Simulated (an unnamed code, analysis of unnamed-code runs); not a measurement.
# Migration in SrAl2S4 (Cccm): V_S hop (3.4 Å), charge +2, part 3 of 5

Aim: the barrier of one jump in SrAl2S4 (Cccm) at charge +2: V_S hop (3.4 Å). The model is a cell of 56 host atoms with 1 S taken out; S is the atom that moves.

unnamed code; plane-wave PAW DFT, PBEsol; nudged elastic band between two relaxed defect structures at fixed charge in a uniform background.

So far: Set-up; Relaxation of the start point, charge +2; Relaxation of the end point, charge +2.

## Step 4: Nudged elastic band, charge +2

5 movable images are laid between the ends on a pair-potential path, which keeps atoms from colliding in the first guess. Each image feels the true force across the path and a spring force along it. The highest image is set to climb to the top of the path.

This step: plane-wave PAW DFT, PBEsol; nudged elastic band between two relaxed defect structures at fixed charge in a uniform background.

File qp2.neb/input.yaml:

```yaml
crystal:
  lattice:
    - [0.0, 10.36681709, 10.41477452]
    - [5.91708563, 0.0, 10.41477452]
    - [5.91708563, 10.36681709, 0.0]
  atoms:
    - { symbol: Sr, position: [0.36761804, 0.87597303, 0.1406713] }
    - { symbol: Sr, position: [0.37205142, 0.88187539, 0.61012898] }
    - { symbol: Sr, position: [0.87663282, 0.36706696, 0.11530951] }
    - { symbol: Sr, position: [0.88236344, 0.37158864, 0.63568466] }
    - { symbol: Sr, position: [0.12549958, 0.62037621, 0.37939654] }
    - { symbol: Sr, position: [0.10904407, 0.63613695, 0.88403085] }
    - { symbol: Sr, position: [0.62114501, 0.12472025, 0.37468874] }
    - { symbol: Sr, position: [0.63687958, 0.10821491, 0.87068608] }
    - { symbol: Al, position: [0.1098518, 0.88199381, 0.12766751] }
    - { symbol: Al, position: [0.11874763, 0.87692616, 0.6220272] }
    - { symbol: Al, position: [0.61514117, 0.37928061, 0.12118517] }
    - { symbol: Al, position: [0.71088668, 0.38854117, 0.52589727] }
    - { symbol: Al, position: [0.38025649, 0.61459922, 0.38396275] }
    - { symbol: Al, position: [0.38876464, 0.7103807, 0.87477547] }
    - { symbol: Al, position: [0.8829116, 0.10953974, 0.37994731] }
    - { symbol: Al, position: [0.8778614, 0.11825829, 0.8818588] }
    - { symbol: Al, position: [0.36989939, 0.13158906, 0.36656435] }
    - { symbol: Al, position: [0.36233383, 0.12571129, 0.87765771] }
    - { symbol: Al, position: [0.86551911, 0.63129706, 0.37316729] }
    - { symbol: Al, position: [0.8682904, 0.62892135, 0.87048578] }
    - { symbol: Al, position: [0.12635528, 0.36170097, 0.13432097] }
    - { symbol: Al, position: [0.13207788, 0.36903399, 0.63189745] }
    - { symbol: Al, position: [0.62931367, 0.86741005, 0.13238213] }
    - { symbol: Al, position: [0.63169319, 0.86468365, 0.63009445] }
    - { symbol: S, position: [0.32354741, 0.68005908, 0.09338762] }
    - { symbol: S, position: [0.32281534, 0.67182179, 0.59571218] }
    - { symbol: S, position: [0.82068566, 0.17289042, 0.09235197] }
    - { symbol: S, position: [0.82798497, 0.18077259, 0.58500535] }
    - { symbol: S, position: [0.17368895, 0.8199869, 0.41379562] }
    - { symbol: S, position: [0.18107036, 0.82755596, 0.90611319] }
    - { symbol: S, position: [0.68087114, 0.32308584, 0.40264845] }
    - { symbol: S, position: [0.67257729, 0.32215725, 0.90941812] }
    - { symbol: S, position: [0.33813192, 0.15575732, 0.07734743] }
    - { symbol: S, position: [0.34259609, 0.1572274, 0.57216454] }
    - { symbol: S, position: [0.83859666, 0.65552447, 0.07691152] }
    - { symbol: S, position: [0.8423578, 0.65735112, 0.57388027] }
    - { symbol: S, position: [0.15777638, 0.34181669, 0.42787299] }
    - { symbol: S, position: [0.15620354, 0.3373696, 0.92900459] }
    - { symbol: S, position: [0.65791447, 0.84155322, 0.42632286] }
    - { symbol: S, position: [0.65599499, 0.83778903, 0.92897235] }
    - { symbol: S, position: [0.41383551, 0.92011641, 0.33292916] }
    - { symbol: S, position: [0.41902703, 0.90404828, 0.83323066] }
    - { symbol: S, position: [0.90424869, 0.4189999, 0.34337975] }
    - { symbol: S, position: [0.9198352, 0.41419385, 0.83313746] }
    - { symbol: S, position: [0.08073347, 0.07968659, 0.16922438] }
    - { symbol: S, position: [0.08062342, 0.07965676, 0.66920644] }
    - { symbol: S, position: [0.58033795, 0.57938812, 0.1695634] }
    - { symbol: S, position: [0.59496756, 0.59469515, 0.6552246] }
    - { symbol: S, position: [0.0821606, 0.57152119, 0.16911625] }
    - { symbol: S, position: [0.08132353, 0.58236535, 0.67090857] }
    - { symbol: S, position: [0.58400627, 0.07963838, 0.16500134] }
    - { symbol: S, position: [0.572237, 0.08106819, 0.6772715] }
    - { symbol: S, position: [0.41518546, 0.41465725, 0.33543422] }
    - { symbol: S, position: [0.91275421, 0.91254241, 0.33773807] }
    - { symbol: S, position: [0.91571336, 0.91535463, 0.83487223] }
total_charge: 2
basis:
  ecutwfc: 420
  xc_grid: 2
hamiltonian:
  xc: pbesol
kpoints:
  mp_grid: { grid: [1, 1, 1], shift: [0.25, 0.25, 0.25] }
scf:
  occupations: { method: fixed }
  max_iter: 120
output:
  forces: true
neb:
  images: 5
  f_tol: 0.04
  climbing: true
  initial_path: idpp
  max_iterations: 45
  order_check: false
  final_atoms:
    - { symbol: Sr, position: [0.37573026, 0.87076441, 0.12885883] }
    - { symbol: Sr, position: [0.36007671, 0.8871827, 0.63288627] }
[... 1 atom line left out ...]
    - { symbol: Sr, position: [0.88775543, 0.35947626, 0.61963782] }
[... 1 atom line left out ...]
    - { symbol: Sr, position: [0.11456616, 0.62382353, 0.86789035] }
[... 5 atom lines left out ...]
    - { symbol: Al, position: [0.60820514, 0.28496586, 0.62883277] }
[... 1 atom line left out ...]
    - { symbol: Al, position: [0.28596096, 0.60696709, 0.97771333] }
[... 10 atom lines left out ...]
    - { symbol: S, position: [0.31606666, 0.67223944, 0.10097093] }
    - { symbol: S, position: [0.32419741, 0.67336754, 0.59428538] }
[... 1 atom line left out ...]
    - { symbol: S, position: [0.81588942, 0.1678401, 0.59759433] }
[... 1 atom line left out ...]
    - { symbol: S, position: [0.16881597, 0.81471708, 0.91856916] }
    - { symbol: S, position: [0.67328023, 0.31547036, 0.41030976] }
    - { symbol: S, position: [0.67417256, 0.32357705, 0.90786266] }
[... 15 atom lines left out ...]
    - { symbol: S, position: [0.40195495, 0.40077552, 0.84836349] }
[... 6 atom lines left out ...]
    - { symbol: S, position: [0.91623566, 0.91581819, 0.83447432] }
```

Launch:

```console
$ dft run input.yaml --threads 4 --pin off --max-ram 7536MiB --backend cpu --events-out ev --progress --plain --runs-dir out
```

Numbers of over 12 decimals in the logs are rounded to 6 here.

Output:

```text
[...]
Warning: neb: disabling space-group detection — the band's intermediate images generally break the endpoint symmetry, so the full k-mesh is solved, and no spatial operation symmetrises the density, except that a semilocal band can use its path's symmetry [...]
[...]
parallel-image band execution: 3 concurrent image workers
NEB image 0
Crystal: 55 atoms, lattice volume = 1277.713 Å³
Basis set: ecut = 420 eV, 24919 PW (Γ), exchange–correlation on 200×162×160 points (8 copies of the dense FFT grid, shifted against one another)
Bands: 211, of which v1, the nominal top of the filled ones, is band 156 counted from 1 (155 counted from 0)
Symmetry: 1 space group operations
k-points: 1
[...]
SCF iter   1: F=—  HF=-63853.251915 eV  |F-HF|=—  |Δ(HF+E_count)|=         —  Δρ=3.90e-3  dr2=5.18e-1  ethr=1.77e-3  ⟨swp⟩=7.0  Hψ=750  notcnv=0  defer=52
[...]
SCF iter   9: F=-63853.079665 eV  HF=-63853.079665 eV  |F-HF|=1.83e-8  |Δ(HF+E_count)|=   6.41e-7  Δρ=1.30e-6  dr2=3.91e-8  ethr=3.21e-11  ⟨swp⟩=5.0  Hψ=831  notcnv=0
SCF 1 converged in 9 iterations: F = -63853.079665 eV  dr2 = 3.91e-8
[...]
NSCF: frozen V_eff on 1 k-points
NEB image 6
SCF iter   1: F=—  HF=-63853.251972 eV  |F-HF|=—  |Δ(HF+E_count)|=         —  Δρ=3.90e-3  dr2=5.18e-1  ethr=1.77e-3  ⟨swp⟩=7.0  Hψ=750  notcnv=0  defer=52
[...]
SCF iter   9: F=-63853.079517 eV  HF=-63853.079517 eV  |F-HF|=1.85e-8  |Δ(HF+E_count)|=   6.43e-7  Δρ=1.30e-6  dr2=3.92e-8  ethr=3.21e-11  ⟨swp⟩=5.0  Hψ=831  notcnv=0
SCF 2 converged in 9 iterations: F = -63853.079517 eV  dr2 = 3.92e-8
[...]
NEB end point (image 0): max|allowed force component| = 6.966e-3 eV/Å (the criterion of neb.relax_end_points is 1.000e-2)
NEB end point (image 6): max|allowed force component| = 1.634e-2 eV/Å (the criterion of neb.relax_end_points is 1.000e-2)
NEB image 1
SCF iter   1: F=—  HF=-63852.529143 eV  |F-HF|=—  |Δ(HF+E_count)|=         —  Δρ=3.90e-3  dr2=5.25e-1  ethr=1.77e-3  ⟨swp⟩=6.0  Hψ=756  notcnv=0  defer=52
[...]
SCF iter   9: F=-63852.352959 eV  HF=-63852.352959 eV  |F-HF|=1.26e-8  |Δ(HF+E_count)|=   4.38e-7  Δρ=1.06e-6  dr2=3.15e-8  ethr=3.21e-11  ⟨swp⟩=3.0  Hψ=840  notcnv=0
SCF 3 converged in 9 iterations: F = -63852.352959 eV  dr2 = 3.15e-8
NEB image 2
SCF iter   1: F=—  HF=-63851.414884 eV  |F-HF|=—  |Δ(HF+E_count)|=         —  Δρ=3.90e-3  dr2=5.33e-1  ethr=1.77e-3  ⟨swp⟩=6.0  Hψ=764  notcnv=0  defer=53
[...]
SCF iter   9: F=-63851.226759 eV  HF=-63851.226759 eV  |F-HF|=8.33e-9  |Δ(HF+E_count)|=   2.64e-7  Δρ=8.83e-7  dr2=2.41e-8  ethr=3.21e-11  ⟨swp⟩=5.0  Hψ=752  notcnv=0
SCF 4 converged in 9 iterations: F = -63851.226759 eV  dr2 = 2.41e-8
NEB image 3
SCF iter   1: F=—  HF=-63850.872660 eV  |F-HF|=—  |Δ(HF+E_count)|=         —  Δρ=3.90e-3  dr2=5.28e-1  ethr=1.77e-3  ⟨swp⟩=6.0  Hψ=773  notcnv=0  defer=53
[...]
SCF iter   9: F=-63850.684401 eV  HF=-63850.684401 eV  |F-HF|=6.42e-9  |Δ(HF+E_count)|=   2.10e-7  Δρ=8.12e-7  dr2=1.56e-8  ethr=3.21e-11  ⟨swp⟩=5.0  Hψ=741  notcnv=0
SCF 5 converged in 9 iterations: F = -63850.684401 eV  dr2 = 1.56e-8
NEB image 4
SCF iter   1: F=—  HF=-63851.407186 eV  |F-HF|=—  |Δ(HF+E_count)|=         —  Δρ=3.89e-3  dr2=5.29e-1  ethr=1.77e-3  ⟨swp⟩=6.0  Hψ=753  notcnv=0  defer=53
[...]
SCF iter   9: F=-63851.227292 eV  HF=-63851.227291 eV  |F-HF|=1.29e-8  |Δ(HF+E_count)|=   3.10e-7  Δρ=9.76e-7  dr2=2.71e-8  ethr=3.21e-11  ⟨swp⟩=3.0  Hψ=840  notcnv=0
SCF 6 converged in 9 iterations: F = -63851.227292 eV  dr2 = 2.71e-8
NEB image 5
SCF iter   1: F=—  HF=-63852.529952 eV  |F-HF|=—  |Δ(HF+E_count)|=         —  Δρ=3.90e-3  dr2=5.25e-1  ethr=1.77e-3  ⟨swp⟩=6.0  Hψ=753  notcnv=0  defer=52
[...]
SCF iter   9: F=-63852.353656 eV  HF=-63852.353656 eV  |F-HF|=1.30e-8  |Δ(HF+E_count)|=   4.37e-7  Δρ=1.05e-6  dr2=3.13e-8  ethr=3.21e-11  ⟨swp⟩=3.0  Hψ=840  notcnv=0
SCF 7 converged in 9 iterations: F = -63852.353656 eV  dr2 = 3.13e-8
NEB iter   1: max|band force component| = 2.799e0 eV/Å  barrier→ = 2.3953 eV  barrier← = 2.3951 eV  Δτ_max = 0.2000 Å  (63 SCF iters)
NEB image 1
[...]
iter 1 solved again at ethr=8.90e-5 eV; its pass at ethr=3.10e-3 eV (dr2=2.78e-1 eV) is discarded
[...]
SCF iter   8: F=-63852.542695 eV  HF=-63852.542695 eV  |F-HF|=7.92e-8  |Δ(HF+E_count)|=   6.03e-7  Δρ=1.39e-6  dr2=6.07e-8  ethr=3.21e-11  ⟨swp⟩=5.0  Hψ=739  notcnv=0
SCF 8 converged in 8 iterations: F = -63852.542695 eV  dr2 = 6.07e-8
NEB image 2
[...]
SCF iter   9: F=-63851.576699 eV  HF=-63851.576699 eV  |F-HF|=2.30e-8  |Δ(HF+E_count)|=   2.75e-7  Δρ=8.24e-7  dr2=1.91e-8  ethr=3.21e-11  ⟨swp⟩=4.0  Hψ=675  notcnv=0
SCF 9 converged in 9 iterations: F = -63851.576699 eV  dr2 = 1.91e-8
NEB image 3
[...]
SCF iter   9: F=-63851.054176 eV  HF=-63851.054176 eV  |F-HF|=2.27e-8  |Δ(HF+E_count)|=   3.51e-7  Δρ=9.33e-7  dr2=2.43e-8  ethr=3.21e-11  ⟨swp⟩=4.0  Hψ=675  notcnv=0
SCF 10 converged in 9 iterations: F = -63851.054176 eV  dr2 = 2.43e-8
NEB image 4
[...]
SCF iter   9: F=-63851.577224 eV  HF=-63851.577224 eV  |F-HF|=2.50e-8  |Δ(HF+E_count)|=   2.84e-7  Δρ=8.83e-7  dr2=2.04e-8  ethr=3.21e-11  ⟨swp⟩=4.0  Hψ=675  notcnv=0
SCF 11 converged in 9 iterations: F = -63851.577224 eV  dr2 = 2.04e-8
NEB image 5
[...]
SCF iter   8: F=-63852.544228 eV  HF=-63852.544228 eV  |F-HF|=8.15e-8  |Δ(HF+E_count)|=   6.09e-7  Δρ=1.39e-6  dr2=6.09e-8  ethr=3.21e-11  ⟨swp⟩=5.0  Hψ=739  notcnv=0
SCF 12 converged in 8 iterations: F = -63852.544228 eV  dr2 = 6.09e-8
NEB iter   2: max|band force component| = 6.439e-1 eV/Å  barrier→ = 2.0255 eV  barrier← = 2.0253 eV  Δτ_max = 0.1672 Å  (43 SCF iters)
NEB image 1
[...]
SCF iter   8: F=-63852.593936 eV  HF=-63852.593936 eV  |F-HF|=5.49e-8  |Δ(HF+E_count)|=   1.60e-7  Δρ=8.51e-7  dr2=2.49e-8  ethr=3.21e-11  ⟨swp⟩=4.0  Hψ=675  notcnv=0
SCF 13 converged in 8 iterations: F = -63852.593936 eV  dr2 = 2.49e-8
NEB image 2
[...]
SCF iter   8: F=-63851.685353 eV  HF=-63851.685353 eV  |F-HF|=5.33e-8  |Δ(HF+E_count)|=   3.24e-7  Δρ=1.02e-6  dr2=3.53e-8  ethr=3.21e-11  ⟨swp⟩=4.0  Hψ=675  notcnv=0
SCF 14 converged in 8 iterations: F = -63851.685353 eV  dr2 = 3.53e-8
NEB image 3
[...]
SCF iter   8: F=-63851.154016 eV  HF=-63851.154016 eV  |F-HF|=4.28e-8  |Δ(HF+E_count)|=   3.00e-7  Δρ=1.10e-6  dr2=3.55e-8  ethr=3.21e-11  ⟨swp⟩=4.0  Hψ=683  notcnv=0
[...]
NEB iter   7: max|band force component| = 2.404e-1 eV/Å  barrier→ = 1.7083 eV  barrier← = 1.7082 eV  CI = image 3  Δτ_max = 0.1836 Å  (39 SCF iters)
[...]
NEB iter   8: max|band force component| = 2.316e-1 eV/Å  barrier→ = 1.6890 eV  barrier← = 1.6889 eV  CI = image 3  Δτ_max = 0.0723 Å  (34 SCF iters)
NEB image 1
[...]
SCF iter   6: F=-63852.681181 eV  HF=-63852.681181 eV  |F-HF|=6.62e-8  |Δ(HF+E_count)|=   5.44e-7  Δρ=1.45e-6  dr2=7.36e-8  ethr=3.21e-11  ⟨swp⟩=4.0  Hψ=675  notcnv=0
SCF 43 converged in 6 iterations: F = -63852.681181 eV  dr2 = 7.36e-8
NEB image 2
[...]
SCF iter   6: F=-63851.922042 eV  HF=-63851.922042 eV  |F-HF|=6.12e-8  |Δ(HF+E_count)|=   5.78e-7  Δρ=1.73e-6  dr2=9.95e-8  ethr=3.21e-11  ⟨swp⟩=5.0  Hψ=745  notcnv=0
SCF 44 converged in 6 iterations: F = -63851.922042 eV  dr2 = 9.95e-8
NEB image 3
[...]
SCF iter   7: F=-63851.400795 eV  HF=-63851.400795 eV  |F-HF|=3.00e-8  |Δ(HF+E_count)|=   2.46e-7  Δρ=9.09e-7  dr2=2.04e-8  ethr=3.21e-11  ⟨swp⟩=4.0  Hψ=651  notcnv=0
SCF 45 converged in 7 iterations: F = -63851.400795 eV  dr2 = 2.04e-8
NEB image 4
[...]
SCF iter   7: F=-63851.919559 eV  HF=-63851.919559 eV  |F-HF|=2.82e-8  |Δ(HF+E_count)|=   1.18e-7  Δρ=6.44e-7  dr2=1.36e-8  ethr=3.21e-11  ⟨swp⟩=4.0  Hψ=664  notcnv=0
SCF 46 converged in 7 iterations: F = -63851.919559 eV  dr2 = 1.36e-8
NEB image 5
[...]
SCF iter   6: F=-63852.682879 eV  HF=-63852.682879 eV  |F-HF|=7.52e-8  |Δ(HF+E_count)|=   6.20e-7  Δρ=1.52e-6  dr2=8.20e-8  ethr=3.21e-11  ⟨swp⟩=5.0  Hψ=678  notcnv=0
SCF 47 converged in 6 iterations: F = -63852.682879 eV  dr2 = 8.20e-8
NEB image 1
[...]
NEB image 2
[...]
NEB image 4
[...]
NEB image 5
[...]
NEB image 3
[...]
the band table was solved once a step of the walk had ended and its energy, with any forces and stress, was formed, with the checks that follow a solve (1188 applications of the Hamiltonian). They found nothing against the state; [...]
NEB iter   9: max|band force component| = 2.602e-2 eV/Å  barrier→ = 1.6789 eV  barrier← = 1.6787 eV  CI = image 3  Δτ_max = 0.0000 Å  (32 SCF iters)
SCF converged after 7 iterations
Free energy (F): -63851.400795 eV
[...]
Internal energy: -63851.400795 eV  (E = F + TS)
E sigma→0 (E₀):  -63851.400795 eV
Fermi energy:    4.299908 eV
[...]
--- Forces (eV/Å), atoms counted from 1 ---
  atom   1  Sr     0.00767758    -0.00508515     0.01962560
  atom   2  Sr     0.01325957     0.00056991    -0.01593013
  [... 9 atoms left out ...]
  atom  12  Al     0.00001179     0.00260864    -0.00404439
  [... 1 atom left out ...]
  atom  14  Al    -0.00825104    -0.00225482    -0.00533874
  [... 10 atoms left out ...]
  atom  25  S     -0.00399149    -0.00782902     0.00020268
  atom  26  S      0.00776170    -0.00455212     0.00007886
  [... 1 atom left out ...]
  atom  28  S      0.00298414    -0.00412975     0.00049963
  [... 1 atom left out ...]
  atom  30  S     -0.01815148    -0.00443161    -0.00059756
  atom  31  S     -0.00152651     0.00749266     0.00056104
  atom  32  S      0.00473336     0.00637820    -0.00012108
  [... 15 atoms left out ...]
  atom  48  S      0.00400404    -0.00587184     0.00103799
  [... 7 atoms left out ...]
  max |Σ_I F_I| component: 1.06e-4 eV/Å
--- Band table (eV) ---
[...]
this run last wrote the band of iteration 9 to <dir>
--- NEB band (7 images, 9 band iterations, 363 SCF iterations) ---
  forward barrier  = 1.678870 eV
  backward barrier = 1.678722 eV
  climbing image's point = of an order that was not read
  energies are F+E_penalty+E_count in eV, relative to image 0
  image     s (Å)  Δ vs image 0  max|band force component| (eV/Å)
      0    0.0000      0.000000                                 —
      1    0.9989      0.398484                          2.192e-2
      2    1.9979      1.157624                          2.602e-2
  *   3    2.9969      1.678870                          2.061e-2
      4    3.9911      1.160107                          2.420e-2
      5    4.9853      0.396786                          2.149e-2
      6    5.9793      0.000148                                 —
  climbing-image geometry (image 3):
  cell:  # Å, volume = 1277.7125 Å³
    - [0.0, 10.36681709, 10.41477452]
    - [5.91708563, 0.0, 10.41477452]
    - [5.91708563, 10.36681709, 0.0]
  atoms:
    - { symbol: Sr, position: [0.376933, 0.874916, 0.128968] }
    - { symbol: Sr, position: [0.363207, 0.884073, 0.626426] }
    - { symbol: Sr, position: [0.877304, 0.370638, 0.120854] }
    - { symbol: Sr, position: [0.889456, 0.366960, 0.623848] }
    - { symbol: Sr, position: [0.121071, 0.619365, 0.385110] }
    - { symbol: Sr, position: [0.112079, 0.632867, 0.877667] }
    - { symbol: Sr, position: [0.625465, 0.119247, 0.372868] }
    - { symbol: Sr, position: [0.629509, 0.106621, 0.884138] }
    - { symbol: Al, position: [0.110080, 0.885433, 0.133764] }
    - { symbol: Al, position: [0.106870, 0.889176, 0.616996] }
    - { symbol: Al, position: [0.613090, 0.382930, 0.120335] }
    - { symbol: Al, position: [0.668511, 0.327335, 0.588011] }
    - { symbol: Al, position: [0.373655, 0.622805, 0.379807] }
    - { symbol: Al, position: [0.344703, 0.650393, 0.919470] }
    - { symbol: Al, position: [0.903691, 0.093201, 0.375810] }
    - { symbol: Al, position: [0.873887, 0.122581, 0.881019] }
    - { symbol: Al, position: [0.370351, 0.127475, 0.370465] }
    - { symbol: Al, position: [0.366940, 0.125348, 0.872586] }
    - { symbol: Al, position: [0.870957, 0.629369, 0.368426] }
    - { symbol: Al, position: [0.868874, 0.626085, 0.871880] }
    - { symbol: Al, position: [0.126119, 0.366033, 0.136545] }
    - { symbol: Al, position: [0.131538, 0.366763, 0.634303] }
    - { symbol: Al, position: [0.629171, 0.864510, 0.136641] }
    - { symbol: Al, position: [0.630218, 0.870263, 0.632218] }
    - { symbol: S, position: [0.318601, 0.677079, 0.108602] }
    - { symbol: S, position: [0.306224, 0.689843, 0.592184] }
    - { symbol: S, position: [0.818682, 0.177455, 0.089695] }
    - { symbol: S, position: [0.847644, 0.148956, 0.589924] }
    - { symbol: S, position: [0.169130, 0.827250, 0.405119] }
    - { symbol: S, position: [0.155719, 0.839710, 0.927813] }
    - { symbol: S, position: [0.702325, 0.294381, 0.393077] }
    - { symbol: S, position: [0.668469, 0.327859, 0.907712] }
    - { symbol: S, position: [0.339578, 0.157411, 0.075558] }
    - { symbol: S, position: [0.342154, 0.155633, 0.575581] }
    - { symbol: S, position: [0.840629, 0.654189, 0.077052] }
    - { symbol: S, position: [0.838968, 0.656917, 0.575985] }
    - { symbol: S, position: [0.160086, 0.338585, 0.428454] }
    - { symbol: S, position: [0.158152, 0.338823, 0.929207] }
    - { symbol: S, position: [0.657275, 0.837930, 0.429905] }
    - { symbol: S, position: [0.657484, 0.836054, 0.931032] }
    - { symbol: S, position: [0.414234, 0.916442, 0.337098] }
    - { symbol: S, position: [0.421183, 0.908194, 0.830624] }
    - { symbol: S, position: [0.909574, 0.419057, 0.341863] }
    - { symbol: S, position: [0.918397, 0.412983, 0.834237] }
    - { symbol: S, position: [0.090154, 0.077255, 0.166982] }
    - { symbol: S, position: [0.077126, 0.084129, 0.669016] }
    - { symbol: S, position: [0.579079, 0.581840, 0.169767] }
    - { symbol: S, position: [0.466430, 0.529715, 0.715340] }
    - { symbol: S, position: [0.088221, 0.575242, 0.163813] }
    - { symbol: S, position: [0.080740, 0.580968, 0.671380] }
    - { symbol: S, position: [0.584183, 0.076839, 0.169288] }
    - { symbol: S, position: [0.577058, 0.086845, 0.674489] }
    - { symbol: S, position: [0.414147, 0.417440, 0.335391] }
    - { symbol: S, position: [0.917953, 0.907029, 0.340066] }
    - { symbol: S, position: [0.911801, 0.919487, 0.834920] }
```

It took 14 min on 4 threads of Arm Neoverse V1, shared host; peak memory 4.7 GiB; 37 min of CPU time.

The column dr2 measures how far the density is from self-consistency, as an energy; F and HF (Harris–Foulkes) agree once it is small.

The path, image by image:

| image | path (Å) | energy (eV) | S48: x, y, z (Å) |
| --- | --- | --- | --- |
| 0 | 0.000 | 0.0000 | 7.396, 12.961, 12.390 |
| 1 | 0.999 | 0.3985 | 7.375, 12.829, 12.004 |
| 2 | 1.998 | 1.1576 | 7.365, 12.518, 11.312 |
| 3 | 2.997 | 1.6789 | 7.367, 12.251, 10.375 |
| 4 | 3.991 | 1.1601 | 7.362, 12.511, 9.438 |
| 5 | 4.985 | 0.3968 | 7.370, 12.825, 8.746 |
| 6 | 5.979 | 0.0001 | 7.391, 12.962, 8.360 |

Numbers from this step:

* free energy: -63851.4008 eV
* barrier forward: 1.679 eV
* barrier backward: 1.679 eV
* end less start: 1.48e-4 eV
* hop length: 4.030 Å

Track of the atom that was set to move:

| image | x (Å) | y (Å) | z (Å) | nearest neighbour | distance (Å) |
| --- | --- | --- | --- | --- | --- |
| 0 | 7.396 | 12.96 | 12.39 | Al | 2.201 |
| 1 | 7.375 | 12.83 | 12 | Al | 2.172 |
| 2 | 7.365 | 12.52 | 11.31 | Al | 2.125 |
| 3 | 7.367 | 12.25 | 10.38 | Al | 2.099 |
| 4 | 7.362 | 12.51 | 9.438 | Al | 2.123 |
| 5 | 7.37 | 12.82 | 8.746 | Al | 2.171 |
| 6 | 7.391 | 12.96 | 8.36 | Al | 2.201 |

The band met its tolerance of 0.04 eV/Å after 9 iterations, with image 3 on top (the start counts as 0). S48, which moves farthest between the ends, has 2 Al at 2.20 Å nearest at the start and 2 Al at 2.10 Å at the top.

[end of part 3 of 5]

[Logs are printed without paths, hosts, clocks, repeated set-up lines and the standing remarks that a program may print on its own settings, such as how far it seeks lower states.]

[Hosts, paths, dates, database ids (printed as entryN), source tags and the programs' standing remarks are cut or masked in the printed files.]
